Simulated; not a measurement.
# Polarisability and absorbance of two-dimensional MgS (model structure)

A sheet has no bulk dielectric constant, so the results for MgS (model structure) are given per area. The cell was made here by substitution or stacking, whether or not such a phase is known.

Program: an electronic-structure code. Level of theory: DFT, PBE, plane-wave PAW, default files, scalar-relativistic, independent-particle optical response without local fields. Results are calculated unless marked as measured.

### Step 1. Starting point

The cell holds 4 atoms: 2 S and 2 Mg. Cell: a = 3.835 Å, b = 3.835 Å, c = 28.785 Å, α = 90.0°, β = 90.0°, γ = 90.0°. All Co replaced by Mg in a single layer of CoS. Vacuum lies along c. The height across the vacuum is the one that the program set for its solve, not the one typed.

Structure file:

```cif
data_structure
_symmetry_space_group_name_H-M 'P 1'
_symmetry_Int_Tables_number 1
_cell_length_a 3.8351
_cell_length_b 3.8351
_cell_length_c 28.7855
_cell_angle_alpha 90.000
_cell_angle_beta 90.000
_cell_angle_gamma 90.000
_cell_volume 423.38
loop_
_atom_site_label
_atom_site_type_symbol
_atom_site_fract_x
_atom_site_fract_y
_atom_site_fract_z
_atom_site_occupancy
S1 S 0.00000 0.00000 0.36212 1
S2 S 0.50000 0.50000 0.27553 1
Mg3 Mg 0.50000 0.00000 0.31883 1
Mg4 Mg 0.00000 0.50000 0.31883 1
```

### Step 2. Relaxation

The structure was built or cut out here, so it is relaxed before any spectrum is computed.

This step: DFT, PBE, plane-wave PAW, default files, scalar-relativistic, relaxation.

input.yaml reads:

```yaml
crystal:
  lattice:
    - [3.83513095, 0.0, 0.0]
    - [0.0, 3.83513095, 0.0]
    - [0.0, 0.0, 18.35510495]
  atoms:
    - { symbol: S, position: [0.0, 0.0, 0.56790321] }
    - { symbol: S, position: [0.5, 0.5, 0.43209679] }
    - { symbol: Mg, position: [0.5, 0.0, 0.5] }
    - { symbol: Mg, position: [0.0, 0.5, 0.5] }
  periodic: [true, true, false]
kpoints:
  mp_grid: { grid: [7, 7, 1] }
scf:
  occupations: { method: fermi_dirac, width: 0.05 }
hamiltonian:
  xc: pbe
  pseudopotentials: { kind: paw }
output:
  forces: true
  stress: true
relax:
  f_tol: 0.02
  max_steps: 50
  cell: {}
```

Run with:

```
$ dft run input.yaml --threads 4 --pin off --max-ram 8192MiB --backend cpu --events-out ev --progress --plain --runs-dir out
```

Numbers of over 12 decimals in the logs are rounded to 6 here.

The program printed:

```text
Warning: crystal.periodic: the lattice vector that does not repeat stood 0.000° off the slab's normal, 18.355 Å along it as the deck builds it. The run solves the slab on a vector along the normal, 28.785 Å long, with every atom where it was (on the deck's vector they left 15.86 Å outside them, and the widest stretch free of ions among them is 1.25 Å). A fractional position that the run reports is one of the run's ce [...]
crystal.periodic: the lattice vector that does not repeat stood 0.000° off the slab's normal, 18.355 Å along it as the deck builds it. The run solves the slab on a vector along the normal, 28.785 Å long, with every atom where it was (on the deck's vector they left 15.86 Å outside them, and the widest stretch free of ions among them is 1.25 Å). A fractional position that the run reports is one of the run's cell, which [...]
Engine: dft, x86_64-unknown-linux-gnu
Pseudopotentials: kind: paw
Pseudopotential: S, paw, valence charge 6, recommended cutoff 420 eV (normal), S.paw
Pseudopotential: Mg, paw, valence charge 10, recommended cutoff 420 eV (normal), Mg.paw
Functional definition: PBE
  parameter kappa = 0.804
  parameter beta = 0.066725
  exchange = pbe_x(kappa = kappa, mu = beta*pi^2/3)
  correlation = pbe_c(beta = beta)
Crystal: 4 atoms, lattice volume = 423.383 Å³
Basis set: ecut = 420 eV, 8297 PW (Γ), exchange–correlation on 54×54×400 points (8 copies of the dense FFT grid, shifted against one another)
Bands: 20, of which v1, the nominal top of the filled ones, is band 16 counted from 1 (15 counted from 0)
Symmetry: 16 space group operations
Space group: P4/nmm (ITA 129), of the structure as read, at distance tolerance 7.5e-5 Å
k-points: 10 of 49
Non-local potential: S, projectors of the file, l = 0: 2, l = 1: 2, l = 2: 2
Non-local potential: Mg, projectors of the file, l = 0: 3, l = 1: 2, l = 2: 1
PAW form: soft (Blöchl's): semilocal exchange-correlation on the pseudo side does not see the compensation charge
PAW one-centre angular grid: S, 110 points (default); XC on 64 Gauss nodes
PAW one-centre angular grid: Mg, 110 points (default); XC on 64 Gauss nodes
Initial density: superposition of atomic densities (neutral atoms: chi_scale 0, normalization atom), corrected by the library's trained network
Initial wavefunctions: pseudopotential atomic-orbital guess
Functional: x = pbe(κ = 0.804, μ = 0.219515), c = pbe(β = 0.066725)
SCF iter   1: F=—  HF=-5655.194621 eV  |F-HF|=—  |Δ(HF+E_count)|=         —  Δρ=7.66e-4  dr2=1.18e-2  ethr=1.77e-3  ⟨swp⟩=14.8  Hψ=1706  notcnv=0
preconditioner: auto → Resta (q_TF=auto, 1.774 Å⁻¹)  ε∞=1.5  [insulator: Δε(μ)=4.752 eV  Ē_g=10.411 eV  σ=0.050 eV  W_gap=1.00  n_scr=44 (ndim 8)  ℏωp=7.2 eV  f_vac=0.792  D(μ)=0.00/eV (n_scr^D=0)  ε∞_Penn≈1.5  vacuum switching on, ρ_ref=7.9e-3 e/Å³]
SCF iter   2: F=—  HF=-5655.189837 eV  |F-HF|=—  |Δ(HF+E_count)|=   4.78e-3  Δρ=3.45e-4  dr2=2.05e-3  ethr=3.68e-5  ⟨swp⟩=4.2  Hψ=612  notcnv=0
SCF iter   3: F=—  HF=-5655.191518 eV  |F-HF|=—  |Δ(HF+E_count)|=   1.68e-3  Δρ=1.40e-4  dr2=3.34e-4  ethr=6.40e-6  ⟨swp⟩=3.0  Hψ=339  notcnv=0
SCF iter   4: F=—  HF=-5655.191948 eV  |F-HF|=—  |Δ(HF+E_count)|=   4.29e-4  Δρ=4.64e-5  dr2=1.79e-5  ethr=1.04e-6  ⟨swp⟩=3.2  Hψ=353  notcnv=0
SCF iter   5: F=—  HF=-5655.191815 eV  |F-HF|=—  |Δ(HF+E_count)|=   1.33e-4  Δρ=1.61e-5  dr2=8.17e-7  ethr=5.61e-8  ⟨swp⟩=3.6  Hψ=423  notcnv=0
SCF iter   6: F=-5655.191816 eV  HF=-5655.191816 eV  |F-HF|=1.21e-9  |Δ(HF+E_count)|=   1.45e-6  Δρ=2.19e-6  dr2=1.23e-8  ethr=3.13e-10  ⟨swp⟩=7.4  Hψ=958  notcnv=0
SCF 1 converged in 6 iterations: F = -5655.191816 eV  dr2 = 1.23e-8
  greatest PAW one-centre occupation: 1.000 electrons in one spin orbital (limit 2), on the Mg atom at site 3 (counted from 0), in its partial waves of l = 0
relax step   1: F+E_penalty+E_count = -5655.19181644 eV  Δ(F+E_penalty+E_count) = +0.000e0 eV  max|allowed force component| = 2.264e0 eV/Å  Δτ_max = 0.0000 Å  P = +13.936 N/m  Ω = 423.383 Å³  fix = [c, alpha, beta]  reactions: c +0.000 N/m  (6 SCF iters, dr2 threshold 1.00e-7 eV, accepted)
Crystal: 4 atoms, lattice volume = 465.651 Å³
Basis set: ecut = 420 eV, 9105 PW (Γ), exchange–correlation on 54×54×400 points (8 copies of the dense FFT grid, shifted against one another)
Initial density: handed on by an earlier stage of this run
Initial wavefunctions: those handed on with the density
iter 1 solved again at ethr=2.70e-4 eV; its pass at ethr=3.10e-3 eV (dr2=8.64e-2 eV) is discarded
SCF iter   1: F=—  HF=-5656.176269 eV  |F-HF|=—  |Δ(HF+E_count)|=         —  Δρ=2.80e-3  dr2=8.78e-2  ethr=2.70e-4  ⟨swp⟩=2.1  Hψ=1591  notcnv=0
preconditioner: auto → Resta (q_TF=auto, 1.746 Å⁻¹)  ε∞=1.5  [insulator: Δε(μ)=4.561 eV  Ē_g=9.969 eV  σ=0.050 eV  W_gap=1.00  n_scr=42 (ndim 8)  ℏωp=6.9 eV  f_vac=0.794  D(μ)=0.00/eV (n_scr^D=0)  ε∞_Penn≈1.5  vacuum switching on, ρ_ref=7.2e-3 e/Å³]
SCF iter   2: F=—  HF=-5656.147614 eV  |F-HF|=—  |Δ(HF+E_count)|=   2.87e-2  Δρ=8.09e-4  dr2=4.82e-3  ethr=2.70e-4  ⟨swp⟩=3.2  Hψ=358  notcnv=0
SCF iter   3: F=—  HF=-5656.147358 eV  |F-HF|=—  |Δ(HF+E_count)|=   2.56e-4  Δρ=4.33e-4  dr2=8.63e-4  ethr=1.51e-5  ⟨swp⟩=2.2  Hψ=291  notcnv=0
SCF iter   4: F=—  HF=-5656.147505 eV  |F-HF|=—  |Δ(HF+E_count)|=   1.47e-4  Δρ=1.19e-4  dr2=1.27e-4  ethr=2.70e-6  ⟨swp⟩=2.8  Hψ=320  notcnv=0
SCF iter   5: F=—  HF=-5656.147398 eV  |F-HF|=—  |Δ(HF+E_count)|=   1.08e-4  Δρ=2.93e-5  dr2=3.57e-6  ethr=3.97e-7  ⟨swp⟩=2.4  Hψ=330  notcnv=0
SCF iter   6: F=—  HF=-5656.147400 eV  |F-HF|=—  |Δ(HF+E_count)|=   2.15e-6  Δρ=1.06e-5  dr2=6.04e-7  ethr=1.25e-9  ⟨swp⟩=7.5  Hψ=936  notcnv=0
SCF iter   7: F=-5656.147400 eV  HF=-5656.147400 eV  |F-HF|=1.25e-8  |Δ(HF+E_count)|=   1.17e-7  Δρ=2.80e-6  dr2=3.47e-8  ethr=1.25e-9  ⟨swp⟩=5.0  Hψ=704  notcnv=0
SCF 2 converged in 7 iterations: F = -5656.147400 eV  dr2 = 3.47e-8
relax step   2: F+E_penalty+E_count = -5656.14739953 eV  Δ(F+E_penalty+E_count) = -9.556e-1 eV  max|allowed force component| = 9.234e-1 eV/Å  Δτ_max = 0.0061 Å  P = +6.984 N/m  Ω = 465.651 Å³  energy of the carried Pulay correction = -3.426e-4 eV  fix = [c, alpha, beta]  reactions: c +0.000 N/m  (7 SCF iters, dr2 threshold 4.00e-7 eV, accepted)
Crystal: 4 atoms, lattice volume = 509.946 Å³
Basis set: ecut = 420 eV, 9845 PW (Γ), exchange–correlation on 54×54×400 points (8 copies of the dense FFT grid, shifted against one another)
iter 1 solved again at ethr=1.22e-4 eV; its pass at ethr=3.10e-3 eV (dr2=3.89e-2 eV) is discarded
SCF iter   1: F=—  HF=-5656.578713 eV  |F-HF|=—  |Δ(HF+E_count)|=         —  Δρ=2.03e-3  dr2=3.88e-2  ethr=1.22e-4  ⟨swp⟩=2.1  Hψ=1672  notcnv=0
preconditioner: auto → Resta (q_TF=auto, 1.720 Å⁻¹)  ε∞=1.5  [insulator: Δε(μ)=4.194 eV  Ē_g=9.680 eV  σ=0.050 eV  W_gap=1.00  n_scr=42 (ndim 8)  ℏωp=6.6 eV  f_vac=0.797  D(μ)=0.00/eV (n_scr^D=0)  ε∞_Penn≈1.5  vacuum switching on, ρ_ref=6.8e-3 e/Å³]
SCF iter   2: F=—  HF=-5656.567254 eV  |F-HF|=—  |Δ(HF+E_count)|=   1.15e-2  Δρ=7.46e-4  dr2=4.20e-3  ethr=1.21e-4  ⟨swp⟩=2.1  Hψ=300  notcnv=0
SCF iter   3: F=—  HF=-5656.567394 eV  |F-HF|=—  |Δ(HF+E_count)|=   1.40e-4  Δρ=2.98e-4  dr2=4.92e-4  ethr=1.31e-5  ⟨swp⟩=2.0  Hψ=321  notcnv=0
SCF iter   4: F=—  HF=-5656.567574 eV  |F-HF|=—  |Δ(HF+E_count)|=   1.80e-4  Δρ=8.97e-5  dr2=8.57e-5  ethr=1.54e-6  ⟨swp⟩=2.1  Hψ=289  notcnv=0
SCF iter   5: F=—  HF=-5656.567438 eV  |F-HF|=—  |Δ(HF+E_count)|=   1.36e-4  Δρ=2.37e-5  dr2=3.12e-6  ethr=2.68e-7  ⟨swp⟩=2.9  Hψ=323  notcnv=0
SCF iter   6: F=-5656.567441 eV  HF=-5656.567440 eV  |F-HF|=1.58e-7  |Δ(HF+E_count)|=   2.47e-6  Δρ=5.85e-6  dr2=1.73e-7  ethr=1.25e-9  ⟨swp⟩=7.0  Hψ=915  notcnv=0
SCF 3 converged in 6 iterations: F = -5656.567441 eV  dr2 = 1.73e-7
relax step   3: F+E_penalty+E_count = -5656.56744051 eV  Δ(F+E_penalty+E_count) = -4.200e-1 eV  max|allowed force component| = 2.260e-1 eV/Å  Δτ_max = 0.0302 Å  P = +2.716 N/m  Ω = 509.946 Å³  energy of the carried Pulay correction = -6.685e-4 eV  fix = [c, alpha, beta]  reactions: c +0.000 N/m  (6 SCF iters, dr2 threshold 4.00e-7 eV, accepted)
[...]
relax step   4: F+E_penalty+E_count = -5656.68732622 eV  Δ(F+E_penalty+E_count) = -1.199e-1 eV  max|allowed force component| = 1.340e-1 eV/Å  Δτ_max = 0.1116 Å  P = +0.500 N/m  Ω = 557.470 Å³  energy of the carried Pulay correction = -9.859e-4 eV  fix = [c, alpha, beta]  reactions: c +0.000 N/m  (6 SCF iters, dr2 threshold 4.00e-7 eV, accepted)
[...]
relax step   5: F+E_penalty+E_count = -5656.69127360 eV  Δ(F+E_penalty+E_count) = -3.947e-3 eV  max|allowed force component| = 3.090e-2 eV/Å  Δτ_max = 0.0063 Å  P = +0.071 N/m  Ω = 562.235 Å³  energy of the carried Pulay correction = -1.016e-3 eV  fix = [c, alpha, beta]  reactions: c +0.000 N/m  (5 SCF iters, dr2 threshold 4.00e-7 eV, accepted)
[...]
relax step   6: F+E_penalty+E_count = -5656.69145542 eV  Δ(F+E_penalty+E_count) = -1.818e-4 eV  max|allowed force component| = 1.834e-3 eV/Å  Δτ_max = 0.0056 Å  P = +0.000 N/m  Ω = 562.209 Å³  energy of the carried Pulay correction = -1.016e-3 eV  fix = [c, alpha, beta]  reactions: c +0.000 N/m  (4 SCF iters, dr2 threshold 5.97e-8 eV, accepted)
[...]
relax step   7: F+E_penalty+E_count = -5656.70321251 eV  Δ(F+E_penalty+E_count) = -1.176e-2 eV  max|allowed force component| = 1.541e-3 eV/Å  Δτ_max = 0.0000 Å  P = +0.139 N/m  Ω = 562.209 Å³  fix = [c, alpha, beta]  reactions: c +0.000 N/m  stress off target by 1.39e-1 N/m on what of the cell is left free  SCF on the basis re-selected at this cell (its energy is not comparable with the rows above)  (6 SCF iters)
[...]
relax step   8: F+E_penalty+E_count = -5656.70379567 eV  Δ(F+E_penalty+E_count) = -5.832e-4 eV  max|allowed force component| = 1.110e-3 eV/Å  Δτ_max = 0.0088 Å  P = +0.021 N/m  Ω = 565.687 Å³  energy of the carried Pulay correction = -1.402e-5 eV  fix = [c, alpha, beta]  reactions: c +0.000 N/m  (5 SCF iters, dr2 threshold 3.08e-8 eV, accepted)
iter 1 solved again at ethr=1.83e-6 eV; its pass at ethr=3.10e-3 eV (dr2=5.86e-4 eV) is discarded
SCF iter   1: F=—  HF=-5656.703474 eV  |F-HF|=—  |Δ(HF+E_count)|=         —  Δρ=8.12e-6  dr2=2.11e-8  ethr=1.83e-6  ⟨swp⟩=4.2  Hψ=2183  notcnv=0
eigensolver tolerance schedule: the retry pair's looser diagonalisation over-reported the residual by 27741.18 of it (diagonalisation noise at an unbounded share of the residual, at the tolerance the schedule requests for it); recorded, not acted on — ethr = c·dr2/N_el stays at c = 1.0e-1
preconditioner: auto → Resta (q_TF=auto, 1.690 Å⁻¹)  ε∞=1.4  [insulator: Δε(μ)=3.859 eV  Ē_g=9.439 eV  σ=0.050 eV  W_gap=1.00  n_scr=50 (ndim 8)  ℏωp=6.2 eV  f_vac=0.800  D(μ)=0.00/eV (n_scr^D=0)  ε∞_Penn≈1.4  vacuum switching on, ρ_ref=6.5e-3 e/Å³]
SCF iter   2: F=—  HF=-5656.703749 eV  |F-HF|=—  |Δ(HF+E_count)|=   2.76e-4  Δρ=4.14e-6  dr2=1.02e-8  ethr=6.60e-11  ⟨swp⟩=5.8  Hψ=736  notcnv=0
SCF iter   3: F=—  HF=-5656.703782 eV  |F-HF|=—  |Δ(HF+E_count)|=   3.23e-5  Δρ=2.29e-6  dr2=1.14e-9  ethr=3.19e-11  ⟨swp⟩=3.1  Hψ=312  notcnv=0
SCF iter   4: F=—  HF=-5656.703806 eV  |F-HF|=—  |Δ(HF+E_count)|=   2.44e-5  Δρ=3.54e-7  dr2=1.58e-10  ethr=3.57e-12  ⟨swp⟩=3.3  Hψ=403  notcnv=0
SCF iter   5: F=-5656.703808 eV  HF=-5656.703808 eV  |F-HF|=1.48e-7  |Δ(HF+E_count)|=   1.59e-6  Δρ=6.08e-8  dr2=7.66e-12  ethr=1.00e-12  ⟨swp⟩=6.7  Hψ=1298  notcnv=0
SCF 9 converged in 5 iterations: F = -5656.703808 eV  dr2 = 7.66e-12
relax step   9: F+E_penalty+E_count = -5656.70380786 eV  Δ(F+E_penalty+E_count) = -1.219e-5 eV  max|allowed force component| = 1.084e-3 eV/Å  Δτ_max = 0.0000 Å  P = +0.021 N/m  Ω = 565.687 Å³  fix = [c, alpha, beta]  reactions: c +0.000 N/m  stress off target by 2.10e-2 N/m on what of the cell is left free  SCF on the basis re-selected at this cell (its energy is not comparable with the rows above)  (5 SCF iters)
basis re-selected at this cell: Δ(F+E_penalty+E_count) = -1.219e-5 eV, ΔP = -0.000 N/m vs the last step (what re-selecting the basis moved, of the pressure what is left beyond the Pulay correction that the steps carried, after the strain that the cell walked since its last selection, with what the two solves' SCF thresholds leave and, on support functions, any second-order correction that the steps lacked; it is no m [...]
SCF converged after 5 iterations
Free energy (F): -5656.703808 eV
Harris-Foulkes:  -5656.703808 eV  (|F-HF|=1.48e-7)
Internal energy: -5656.703808 eV  (E = F + TS)
E sigma→0 (E₀):  -5656.703808 eV
Fermi energy:    -4.816519 eV
--- Per-component energies (eV) ---
  E_band       = -1062.435178
  E_kinetic    = 366.860972
  E_local      = -32964.608360  (includes V_loc(G=0)·N_el)
  E_nonlocal   = 247.254040
  E_hartree    = 15802.591231
  E_xc         = -253.501301
  E_vxc        = -251.230510  (∫ρ·V_xc dr)
  E_paw        = -1785.475336  (= ΣΔE_a)
  E_vpaw       = -65.893861  (= ΣTr[D̂ρ^β])
  E_aug_tail   = -0.000003  (compensation charges beyond the density's cutoff)
  E_ewald      = 12930.174949
  E_smearing   = -0.000000  (= −TS)
  E_closure    = -0.000000  (closes the sum)
  Σ components = -5656.703808   (vs F -5656.703808, Δ=0.00e0)
--- Forces (eV/Å), atoms counted from 1 ---
  atom   1  S      0.00000000     0.00000000    -0.00108402
  atom   2  S      0.00000000     0.00000000     0.00108402
  atom   3  Mg     0.00000000     0.00000000    -0.00000000
  atom   4  Mg     0.00000000     0.00000000    -0.00000000
  max |Σ_I F_I| component: 4.14e-17 eV/Å
--- 2D stress c σ (N/m, compression-positive) ---
        0.021020       0.000000       0.000000
        0.000000       0.021020       0.000000
        0.000000       0.000000       0.000000
  P = ½ c Tr σ = 0.0210 N/m
--- Relaxed structure (7 steps of the walk, 7 accepted, 2 SCFs on fresh bases) ---
  F+E_penalty+E_count = -5656.70380786 eV   max|allowed force component| = 1.084e-3 eV/Å   (the final SCF, on the basis selected at the relaxed cell)
  cell:  # Å, volume = 565.6868 Å³
    - [4.433036, 0, 0.0]
    - [0, 4.433036, 0.0]
    - [0.0, 0.0, 28.785482]
  atoms:
    - { symbol: S, position: [0, 0, 0.357519] }
    - { symbol: S, position: [0.5, 0.5, 0.280132] }
    - { symbol: Mg, position: [0.5, 0, 0.318826] }
    - { symbol: Mg, position: [0, 0.5, 0.318826] }
```

It took 20 s on 4 threads of Intel Xeon Platinum 8488C (Sapphire Rapids), shared host; peak memory 0.78 GiB; 69 s of CPU time.

With the open boundary the program solves in a cell lengthened to 28.8 Å along the normal; volumes below are of that cell.

The steps of the relaxation:

| step | energy less that of the first step (eV) | largest force component (eV/Å) | volume (Å³) |
| --- | --- | --- | --- |
| 1 | 0.0000 | 2.2637 | 423.38 |
| 2 | -0.9556 | 0.9234 | 465.65 |
| 3 | -1.3756 | 0.2260 | 509.95 |
| 4 | -1.4955 | 0.1340 | 557.47 |
| 5 | -1.4995 | 0.0309 | 562.24 |
| 6 | -1.4996 | 0.0018 | 562.21 |
| 7* | -1.5114 | 0.0015 | 562.21 |
| 8 | -1.5120 | 0.0011 | 565.69 |
| 9* | -1.5120 | 0.0011 | 565.69 |

Relaxation steps marked * repeat the geometry before them on a plane-wave basis chosen anew for their cell, so energy and pressure can jump there.

Forces are held to the 16 operations that the run works with; a distortion that breaks them can't arise in this run.

| cell as run | before | after | change |
| --- | --- | --- | --- |
| a (Å) | 3.835 | 4.433 | +15.6 % |
| b (Å) | 3.835 | 4.433 | +15.6 % |

The atoms that moved most (Å, along periodic axes as changes of fractional coordinates times the final cell, across vacuum about the mean position):

| atom | dx | dy | dz | length |
| --- | --- | --- | --- | --- |
| S1 | 0.000 | 0.000 | -0.133 | 0.133 |
| S2 | 0.000 | 0.000 | 0.133 | 0.133 |

The relaxed structure:

```xyz
4
Lattice="4.4330 0.0000 0.0000 0.0000 4.4330 0.0000 0.0000 0.0000 28.7855" Properties=species:S:1:pos:R:3
S     0.0000    0.0000   10.2914
S     2.2165    2.2165    8.0637
Mg    2.2165    0.0000    9.1776
Mg    0.0000    2.2165    9.1776
```

The relaxation ends with a largest force component of 0.0011 eV/Å.

(Continued in part 2 of 2.)

[Logs are printed without paths, hosts, clocks, repeated set-up lines and the standing remarks that a program may print on its own settings, such as how far it seeks lower states.]

[Hosts, paths, dates, database ids (printed as entryN), source tags and the programs' standing remarks are cut or masked in the printed files.]
